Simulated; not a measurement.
# The vacancy V_Rb in Rb2SiF6 (Fm-3m) at charge 0, part 2 of 3

Wanted: the geometry of V_Rb at charge 0 in Rb2SiF6 (Fm-3m), and the states that it brings. We take a cell of 36 host atoms with 1 Rb taken out.

Plane-wave PAW DFT, PBEsol; relaxation and single points of a defect supercell.

So far. Step 2 (Relaxation, PBEsol): After 60 cycles the residual stands at 0.31, against 0.75 at cycle 31 and a least value of 0.13. The cap of 60 cycles in the input ended the loop.

## 3. Relaxing the atoms

Level of this step: plane-wave PAW DFT, PBEsol; relaxation of all atoms of a defect supercell; PAW set soft_1.

Each atom starts 0.05 Å or so off its site in a random direction: a symmetric start keeps its symmetry, and would miss off-centre moves and Jahn–Teller distortions. Forces are taken at the zone centre alone. The electron count is odd, so at least one spin is unpaired; this run locks the moment at 1 μB.

Run again with a Fermi–Dirac width of 0.01 eV in place of fixed occupations.

The input, q0_M1.relax_smeared/input.yaml:

```yaml
crystal:
  lattice:
    - [8.41925555, 0.0, 0.0]
    - [0.0, 8.41925555, 0.0]
    - [0.0, 0.0, 8.41925555]
  atoms:
    - { symbol: Rb, position: [0.25, 0.25, 0.75] }
    - { symbol: Rb, position: [0.25, 0.75, 0.25] }
    - { symbol: Rb, position: [0.75, 0.75, 0.75] }
    - { symbol: Rb, position: [0.25, 0.25, 0.25] }
    - { symbol: Rb, position: [0.25, 0.75, 0.75] }
    - { symbol: Rb, position: [0.75, 0.25, 0.75] }
    - { symbol: Rb, position: [0.75, 0.75, 0.25] }
    - { symbol: Si, position: [0.0, 0.0, 0.0] }
    - { symbol: Si, position: [0.0, 0.5, 0.5] }
    - { symbol: Si, position: [0.5, 0.0, 0.5] }
    - { symbol: Si, position: [0.5, 0.5, 0.0] }
    - { symbol: F, position: [0.0, 0.29734427, 0.5] }
    - { symbol: F, position: [0.0, 0.79734427, 0.0] }
    - { symbol: F, position: [0.5, 0.29734427, 0.0] }
    - { symbol: F, position: [0.5, 0.79734427, 0.5] }
    - { symbol: F, position: [0.0, 0.0, 0.20265573] }
    - { symbol: F, position: [0.0, 0.5, 0.70265573] }
    - { symbol: F, position: [0.5, 0.0, 0.70265573] }
    - { symbol: F, position: [0.5, 0.5, 0.20265573] }
    - { symbol: F, position: [0.0, 0.0, 0.79734427] }
    - { symbol: F, position: [0.0, 0.5, 0.29734427] }
    - { symbol: F, position: [0.5, 0.0, 0.29734427] }
    - { symbol: F, position: [0.5, 0.5, 0.79734427] }
    - { symbol: F, position: [0.0, 0.20265573, 0.0] }
    - { symbol: F, position: [0.0, 0.70265573, 0.5] }
    - { symbol: F, position: [0.5, 0.20265573, 0.5] }
    - { symbol: F, position: [0.5, 0.70265573, 0.0] }
    - { symbol: F, position: [0.29734427, 0.0, 0.5] }
    - { symbol: F, position: [0.29734427, 0.5, 0.0] }
    - { symbol: F, position: [0.79734427, 0.0, 0.0] }
    - { symbol: F, position: [0.79734427, 0.5, 0.5] }
    - { symbol: F, position: [0.20265573, 0.0, 0.0] }
    - { symbol: F, position: [0.20265573, 0.5, 0.5] }
    - { symbol: F, position: [0.70265573, 0.0, 0.5] }
    - { symbol: F, position: [0.70265573, 0.5, 0.0] }
  host:
    repeats: [1, 1, 1]
    atoms:
      - { symbol: Rb, position: [0.25, 0.25, 0.75] }
      - { symbol: Rb, position: [0.25, 0.75, 0.25] }
      # ... 34 more atoms of the perfect host
basis:
  ecutwfc: 420
  xc_grid: 2
hamiltonian:
  xc: pbesol
  pseudopotentials: { kind: paw, paw: { folder: soft_1 }, xc_functional: pbe }
kpoints:
  mp_grid: { grid: [1, 1, 1] }
magnetization:
  spin_polarized: true
  initial_magnetization: 1
  spin_locking: { lock_magnetization: hard }
scf:
  occupations: { method: fermi_dirac, width: 0.01 }
  max_iter: 60
output:
  forces: true
  charged_corrections:
    epsilon: 1.95
    static_epsilon: 5.55
    defect_position: [0.75, 0.25, 0.25]
relax:
  f_tol: 0.02
  max_steps: 80
  random_displacement: { amplitude: 0.05, seed: 6718 }
checkpoint:
  write: "../q0_M1.relax_smeared.run"
  compress: false
  write_wavefunctions: true
  write_every: 100000
```

Run with:

```bash
$ dft run input.yaml --threads 4 --pin off --max-ram 15073MiB --backend cpu --events-out ev --progress --plain --runs-dir out
```

Numbers of over 12 decimals in the logs are rounded to 6 here.

Log:

```text
[...]
Crystal: 35 atoms, lattice volume = 596.789 Å³
Basis set: ecut = 420 eV, 11633 PW (Γ), exchange–correlation on 120×120×120 points (8 copies of the dense FFT grid, shifted against one another)
Bands: 159, of which v1, the nominal top of the filled ones, is band 124 counted from 1 (123 counted from 0)
Symmetry: 1 space group operations
k-points: 1
[...]
Starting moments: Σ|m| = 1 μB on 35 of 35 sites
[...]
SCF iter   1: F=—  HF=-44276.424581 eV  |F-HF|=—  |Δ(HF+E_count)|=         —  Δρ=4.39e-2 (↑3.73e-2 ↓4.39e-2)  dr2=5.10e1  dr2_m=5.34e-1  M=1.000 μB ∫|m|=1.057 μB  β_m=0.30  ethr=3.10e-3  ⟨swp⟩=7.0  Hψ=1484  notcnv=0  defer=40
[...]
SCF iter  32: F=-44256.121538 eV  HF=-44256.121538 eV  |F-HF|=1.37e-7  |Δ(HF+E_count)|=   2.39e-8  Δρ=4.27e-6 (↑2.51e-6 ↓4.27e-6)  dr2=1.87e-7  dr2_m=1.89e-8  M=1.000 μB ∫|m|=1.073 μB  ethr=6.64e-10  ⟨swp⟩=2.0  Hψ=560  notcnv=0
SCF 1 converged in 32 iterations: F = -44256.121538 eV  dr2 = 1.87e-7
[...]
relax step   1: F+E_penalty+E_count = -44256.12153803 eV  Δ(F+E_penalty+E_count) = +0.000e0 eV  max|allowed force component| = 1.631e0 eV/Å  Δτ_max = 0.0000 Å  (32 SCF iters, dr2 threshold 1.00e-5 eV, accepted)
[... the SCF cycles and remarks between the steps are left out from here to the last step ...]
relax step   2: F+E_penalty+E_count = -44256.35752564 eV  Δ(F+E_penalty+E_count) = -2.360e-1 eV  max|allowed force component| = 1.329e0 eV/Å  Δτ_max = 0.1874 Å  (28 SCF iters, dr2 threshold 1.00e-4 eV, accepted)
relax step   3: F+E_penalty+E_count = -44256.60018092 eV  Δ(F+E_penalty+E_count) = -2.427e-1 eV  max|allowed force component| = 9.213e-2 eV/Å  Δτ_max = 0.1483 Å  (21 SCF iters, dr2 threshold 1.00e-4 eV, accepted)
relax step   4: F+E_penalty+E_count = -44256.60244702 eV  Δ(F+E_penalty+E_count) = -2.266e-3 eV  max|allowed force component| = 1.059e-2 eV/Å  Δτ_max = 0.0153 Å  (24 SCF iters, dr2 threshold 5.31e-7 eV, accepted)
iter 1 solved again at ethr=4.53e-11 eV; its pass at ethr=3.10e-3 eV (dr2=1.12e-7 eV) is discarded
[...]
SCF iter   3: F=-44256.602447 eV  HF=-44256.602447 eV  |F-HF|=2.56e-8  |Δ(HF+E_count)|=   8.30e-8  Δρ=1.90e-6 (↑6.29e-7 ↓1.90e-6)  dr2=3.81e-8  dr2_m=5.42e-9  M=1.000 μB ∫|m|=1.074 μB  ethr=4.05e-11  ⟨swp⟩=2.0  Hψ=851  notcnv=0
SCF 5 converged in 3 iterations: F = -44256.602447 eV  dr2 = 3.81e-8
relax step   5: F+E_penalty+E_count = -44256.60244709 eV  Δ(F+E_penalty+E_count) = -6.346e-8 eV  max|allowed force component| = 1.059e-2 eV/Å  Δτ_max = 0.0000 Å  (3 SCF iters, accepted)
NSCF: frozen V_eff on 1 k-points
the band table was solved once a step of the walk had ended and its energy, with any forces and stress, was formed, with the checks that follow a solve (1583 applications of the Hamiltonian). They found nothing against the state; [...]
SCF converged after 3 iterations
Magnetization: 1.0000 μB (124.0000 up, 123.0000 down)
Absolute magnetization: 1.0741 μB (∫|ρ↑−ρ↓|, with the PAW one-centre terms)
[...]
Per-site moments (μB) at R_I (Å): [(-0.000312008, 1.207945), (-0.000308233, 1.206930), (-0.000317429, 1.209182), [... 32 left out ...]
Free energy (F): -44256.602447 eV
[...]
Internal energy: -44256.577367 eV  (E = F + TS)
E sigma→0 (E₀):  -44256.589907 eV
Entropy (-TS):   -0.025080 eV (-0.717 meV/atom)
Fermi energy:    0.055610 (↑ 3.717256, ↓ 0.055610) eV
[...]
--- Forces (eV/Å), atoms counted from 1 ---
  atom   1  Rb    -0.00033718    -0.00076269    -0.00171630
  atom   2  Rb    -0.00149805     0.00064847     0.00013063
  atom   3  Rb     0.00082932    -0.00073573    -0.00096856
  atom   4  Rb    -0.00100920     0.00041575     0.00128773
  atom   5  Rb    -0.00103805    -0.00057839    -0.00152256
  atom   6  Rb     0.00085867     0.00117204    -0.00064041
  atom   7  Rb     0.00068662    -0.00051808     0.00122993
  atom   8  Si    -0.00900276     0.00768349     0.01058216
  atom   9  Si    -0.00610462    -0.00569468    -0.00528737
  atom  10  Si     0.00718935     0.00404915    -0.00656785
  atom  11  Si     0.00621065     0.00234704     0.01058883
  atom  12  F      0.00009344    -0.00226993     0.00071740
  atom  13  F      0.00281505    -0.00195579    -0.00184687
  atom  14  F     -0.00298107    -0.00325894    -0.00271595
  atom  15  F     -0.00221612    -0.00659767     0.00083026
  atom  16  F      0.00296579    -0.00117491     0.00149946
  atom  17  F      0.00502226    -0.00001673     0.00286381
  atom  18  F     -0.00166011    -0.00366250     0.00690954
  atom  19  F     -0.00096485    -0.00099225     0.00196272
  atom  20  F      0.00225368    -0.00079900    -0.00249174
  atom  21  F      0.00378468     0.00091199    -0.00256518
  atom  22  F     -0.00314047    -0.00077560    -0.00719582
  atom  23  F     -0.00179216     0.00256726    -0.00503955
  atom  24  F      0.00032312     0.00197149    -0.00142450
  atom  25  F      0.00183070     0.00146947     0.00329518
  atom  26  F     -0.00254684     0.00589678     0.00074185
  atom  27  F     -0.00325961     0.00373908     0.00025218
  atom  28  F     -0.00540965    -0.00172532     0.00372377
  atom  29  F     -0.00334448    -0.00050282    -0.00124560
  atom  30  F     -0.00226986    -0.00104382    -0.00602746
  atom  31  F     -0.00082987     0.00207657     0.00366704
  atom  32  F      0.00244458    -0.00146161    -0.00462526
  atom  33  F      0.00377289     0.00066597     0.00217317
  atom  34  F      0.00665050    -0.00153003     0.00476863
  atom  35  F      0.00177290     0.00043427    -0.00540713
  max |Σ_I F_I| component: 9.93e-5 eV/Å
--- Band table (eV) ---
[...]
--- Relaxed structure (5 steps of the walk, 5 accepted, 0 SCFs on fresh bases) ---
  F+E_penalty+E_count = -44256.60244709 eV   max|allowed force component| = 1.059e-2 eV/Å
  atoms:
    - { symbol: Rb, position: [0.249324, 0.251001, 0.750326] }
    - { symbol: Rb, position: [0.249522, 0.750751, 0.250237] }
    - { symbol: Rb, position: [0.749215, 0.750931, 0.750293] }
    - { symbol: Rb, position: [0.249352, 0.250847, 0.250197] }
    - { symbol: Rb, position: [0.249490, 0.750823, 0.750227] }
    - { symbol: Rb, position: [0.749382, 0.250695, 0.750424] }
    - { symbol: Rb, position: [0.749239, 0.751081, 0.250117] }
    - { symbol: Si, position: [0.003122, -0.002935, -0.003263] }
    - { symbol: Si, position: [0.002608, 0.504591, 0.503682] }
    - { symbol: Si, position: [0.495741, -0.002467, 0.503770] }
    - { symbol: Si, position: [0.495969, 0.504189, -0.003297] }
    - { symbol: F, position: [0.006019, 0.303927, 0.507127] }
    - { symbol: F, position: [0.004389, 0.793492, -0.004661] }
    - { symbol: F, position: [0.492721, 0.303553, -0.005971] }
    - { symbol: F, position: [0.494326, 0.793957, 0.505477] }
    - { symbol: F, position: [0.006289, -0.006019, 0.197419] }
    - { symbol: F, position: [0.003785, 0.506302, 0.707267] }
    - { symbol: F, position: [0.494295, -0.003669, 0.707336] }
    - { symbol: F, position: [0.492414, 0.507890, 0.197369] }
    - { symbol: F, position: [0.004457, -0.004416, 0.793169] }
    - { symbol: F, position: [0.005945, 0.507501, 0.303025] }
    - { symbol: F, position: [0.492632, -0.005875, 0.303126] }
    - { symbol: F, position: [0.494859, 0.505189, 0.793133] }
    - { symbol: F, position: [0.006429, 0.197746, -0.006484] }
    - { symbol: F, position: [0.003911, 0.708177, 0.504873] }
    - { symbol: F, position: [0.492588, 0.198177, 0.506737] }
    - { symbol: F, position: [0.494655, 0.707798, -0.005245] }
    - { symbol: F, position: [0.292177, -0.003937, 0.505145] }
    - { symbol: F, position: [0.292379, 0.505808, -0.005083] }
    - { symbol: F, position: [0.802439, -0.005924, -0.006250] }
    - { symbol: F, position: [0.801944, 0.507544, 0.506596] }
    - { symbol: F, position: [0.206692, -0.004500, -0.004681] }
    - { symbol: F, position: [0.206196, 0.506216, 0.505331] }
    - { symbol: F, position: [0.696391, -0.005630, 0.506878] }
    - { symbol: F, position: [0.696632, 0.507303, -0.006021] }
```

The job ended after 37 s (4 threads of Arm Neoverse V2, shared host; peak memory 0.86 GiB).

Relaxation path:

```tsv
step	energy less that of the first step (eV)	largest force component (eV/Å)
1	0.0000	1.6308
2	-0.2360	1.3290
3	-0.4786	0.0921
4	-0.4809	0.0106
5	-0.4809	0.0106
```

The atoms that moved most (Å, from the sites as typed, ahead of the random displacement, the mean shift of all atoms taken out):

```tsv
atom	dx	dy	dz	length
F24	0.060	-0.049	-0.057	0.095
F19	-0.058	0.059	-0.047	0.095
F16	0.058	-0.058	-0.046	0.094
F12	0.056	0.048	0.058	0.094
F22	-0.057	-0.057	0.047	0.093
F30	0.048	-0.057	-0.055	0.093
F34	-0.047	-0.055	0.056	0.091
F21	0.055	0.056	0.046	0.091
```

The relaxed structure:

```xyz
35
Lattice="8.4193 0.0000 0.0000 0.0000 8.4193 0.0000 0.0000 0.0000 8.4193" Properties=species:S:1:pos:R:3 pbc="T T T"
Rb    2.0991    2.1132    6.3172
Rb    2.1008    6.3208    2.1068
Rb    6.3078    6.3223    6.3169
Rb    2.0994    2.1119    2.1065
Rb    2.1005    6.3214    6.3164
Rb    6.3092    2.1107    6.3180
Rb    6.3080    6.3235    2.1058
Si    0.0263   -0.0247   -0.0275
Si    0.0220    4.2483    4.2406
Si    4.1738   -0.0208    4.2414
Si    4.1757    4.2449   -0.0278
F     0.0507    2.5588    4.2696
F     0.0370    6.6806   -0.0392
F     4.1483    2.5557   -0.0503
F     4.1619    6.6845    4.2557
F     0.0529   -0.0507    1.6621
F     0.0319    4.2627    5.9547
F     4.1616   -0.0309    5.9552
F     4.1458    4.2761    1.6617
F     0.0375   -0.0372    6.6779
F     0.0501    4.2728    2.5512
F     4.1476   -0.0495    2.5521
F     4.1663    4.2533    6.6776
F     0.0541    1.6649   -0.0546
F     0.0329    5.9623    4.2507
F     4.1472    1.6685    4.2664
F     4.1646    5.9591   -0.0442
F     2.4599   -0.0331    4.2529
F     2.4616    4.2585   -0.0428
F     6.7559   -0.0499   -0.0526
F     6.7518    4.2731    4.2652
F     1.7402   -0.0379   -0.0394
F     1.7360    4.2620    4.2545
F     5.8631   -0.0474    4.2675
F     5.8651    4.2711   -0.0507
```

The largest force component ends at 0.0106 eV/Å, within the tolerance of 0.02 eV/Å. The energy fell by 0.48 eV, counted from the randomly displaced start.

The atoms nearest to the centre after the run:

```tsv
atom	distance (Å)
F30	3.081
F16	3.082
F34	3.084
F24	3.085
F22	3.088
F12	3.088
F14	3.089
F35	3.089
F21	3.089
F26	3.092
F31	3.092
F19	3.101
```

[end of part 2 of 3]

[Logs are printed without paths, hosts, clocks, repeated set-up lines and the standing remarks that a program may print on its own settings, such as how far it seeks lower states.]

[Hosts, paths, dates, database ids (printed as entryN), source tags and the programs' standing remarks are cut or masked in the printed files.]

[A defect's name tells the site on which it was built; relaxed atoms can leave that site.]

[For some hosts the program warned that the k-mesh of the response run may be too coarse for force constants and the static dielectric constant; such warnings are not shown here.]
